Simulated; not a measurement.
MgIn2S4 (Fd-3m), computed twice by G0W0.

```
Mg In S
1.0
     0.00000    5.34350    5.34350
     5.34350    0.00000    5.34350
     5.34350    5.34350    0.00000
Mg In S
2 4 8
Direct
  0.00000 0.00000 0.00000
  0.25000 0.25000 0.25000
  0.62500 0.62500 0.62500
  0.12500 0.62500 0.62500
  0.62500 0.62500 0.12500
  0.62500 0.12500 0.62500
  0.38400 0.38400 0.38400
  0.40200 0.86600 0.86600
  0.38400 0.38400 0.84800
  0.86600 0.40200 0.86600
  0.84800 0.38400 0.38400
  0.86600 0.86600 0.86600
  0.38400 0.84800 0.38400
  0.86600 0.86600 0.40200
```

The cell and positions come from the Crystallography Open Database and are kept as given unless a step says otherwise.

The first (start PBEsol, 2×2×2 mesh, 1959 empty bands, screening to 200 eV, hard PAW files; 1 × NVIDIA H100 80GB HBM3 (shared by 3 runs) with 3 threads of AMD EPYC 7R13 (Zen 3), shared host) gave, on its mesh: starting gap 1.82 eV, G0W0 gap 2.85 eV, RPA ε∞ (mean) 7.49, 34 s.

The second gave: starting gap 1.82 eV, G0W0 gap 2.87 eV, RPA ε∞ (mean) 7.49, 79 s.

Question: What was changed in the input? Choose among start, files, mesh, bands and cutoff, frequency model or another key.

Changed: empty bands from 1959 to 3600 and screening cutoff (eV) from 200 to 300. The starting gap stayed, which rules out the functional and points to the GW step. Other changes could give like numbers; this is the one that was made.

Limits: not at the basis limit; no spin-orbit coupling; coarse k mesh.

[Paths, hosts, dates, memory and timing lines, banners, echoed tables and standing remarks are left out of the program output.]

[Logs are printed without paths, hosts, clocks, repeated set-up lines and the standing remarks that a program may print on its own settings, such as how far it seeks lower states.]

[Runs of the session that timed out or met a known fault of the program may be left out.]

[Cells called generated may have been cut or substituted from an entry of the Crystallography Open Database or the Materials Project.]

[Hosts, paths, dates, database ids (printed as entryN), source tags and the programs' standing remarks are cut or masked in the printed files.]
